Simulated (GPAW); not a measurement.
The Se K edge of atom 1 in MgSe (Fm-3m), with 6 Mg at 2.73 Å (octahedral, site symmetry m-3m), was computed in 2 ways: full core hole (charged cell) and no core hole. Program and functional: GPAW, PBE, Gaussian full width 2.33 eV up to 4 eV, rising linearly to 3.5 eV at 25 eV; cells of 2 and 12 atoms (the run without a hole in the smaller).

Each run is counted from its own lowest empty level or Fermi level and scaled to a mean of 1 over its first 20 eV.

```
E (eV)  run 1  run 2
  -2.0   0.00   0.00
  -1.5   0.00   0.00
  -1.0   0.01   0.01
  -0.5   0.02   0.02
   0.0   0.06   0.04
   0.5   0.14   0.09
   1.0   0.26   0.17
   1.5   0.43   0.30
   2.0   0.63   0.45
   2.5   0.82   0.61
   3.0   0.97   0.76
   3.5   1.11   0.88
   4.0   1.26   0.97
   4.5   1.42   1.03
   5.0   1.58   1.09
   5.5   1.69   1.21
   6.0   1.74   1.41
   6.5   1.72   1.64
   7.0   1.62   1.78
   7.5   1.48   1.77
   8.0   1.34   1.63
   8.5   1.24   1.46
   9.0   1.16   1.33
   9.5   1.08   1.26
  10.0   0.97   1.22
  10.5   0.85   1.17
  11.0   0.74   1.08
  11.5   0.66   0.97
  12.0   0.62   0.86
  12.5   0.62   0.78
  13.0   0.65   0.71
  13.5   0.71   0.66
  14.0   0.78   0.63
  14.5   0.86   0.66
  15.0   0.95   0.75
  15.5   1.04   0.92
  16.0   1.11   1.11
  16.5   1.14   1.27
  17.0   1.14   1.36
  17.5   1.10   1.35
  18.0   1.04   1.25
  18.5   0.96   1.09
  19.0   0.88   0.92
  19.5   0.81   0.79
  20.0   0.75   0.71
  20.5   0.71   0.68
  21.0   0.69   0.69
  21.5   0.68   0.73
  22.0   0.68   0.78
  22.5   0.69   0.80
  23.0   0.70   0.81
  23.5   0.71   0.78
  24.0   0.71   0.74
  24.5   0.72   0.68
  25.0   0.73   0.63
  25.5   0.75   0.60
  26.0   0.77   0.59
  26.5   0.79   0.62
  27.0   0.81   0.67
  27.5   0.83   0.74
  28.0   0.85   0.81
  28.5   0.87   0.87
  29.0   0.89   0.91
  29.5   0.91   0.94
  30.0   0.92   0.94
```

The database entry behind the starting cell differs from later determinations by our own check (0.1 to 0.3 % short, probably kX units), so it need not match the best structure at ambient conditions.

Which run is which?

Run 1: full core hole (charged cell) (area from −2 to 6 eV 5.6, main maxima 6.2 eV (1.74) and 16.8 eV (1.15)). Run 2: no core hole (area from −2 to 6 eV 4.2, main maxima 7.2 eV (1.80), 17.2 eV (1.37), 22.8 eV (0.81) and 29.8 eV (0.94)). With each curve scaled to its own mean, the area from −2 to 6 eV with the hole is 5.6 against 4.2, and the centre of weight from −1 to 20 eV moves by -0.6 eV: the hole pulls the absorber's empty states down.

What the underlying runs cost (GPAW, PBE, MgSe, cutoff 430 eV), all on 4 MPI ranks of Arm Neoverse V1, shared host:

| run | atoms | k-mesh | spectrum's k-mesh | empty bands | core hole | wall time |
| --- | --- | --- | --- | --- | --- | --- |
| SCF | 2 | 8×8×8 | – | – | – | 5.7 s |
| core-level spectrum | 2 | 8×8×8 | 6×6×6 | 27 | – | 12 s |
| core-level spectrum | 12 | 3×3×3 | 4×3×4 | 147 | FCH | 2.6 min |

[Banner, clock and machine lines of the logs are left out without a mark of their own.]

[Logs are printed without paths, hosts, clocks, repeated set-up lines and the standing remarks that a program may print on its own settings, such as how far it seeks lower states.]

[Hosts, paths, dates, database ids (printed as entryN), source tags and the programs' standing remarks are cut or masked in the printed files.]

[Lists of maxima count a maximum above −3 eV only where it reaches 4 % of the highest in the window and stands out from its surroundings by 2 % of it (1.5 % where it reaches 55 %); shoulders and weaker maxima are passed over, and of the rest the first, up to two pre-edge ones and the few strongest are named.]
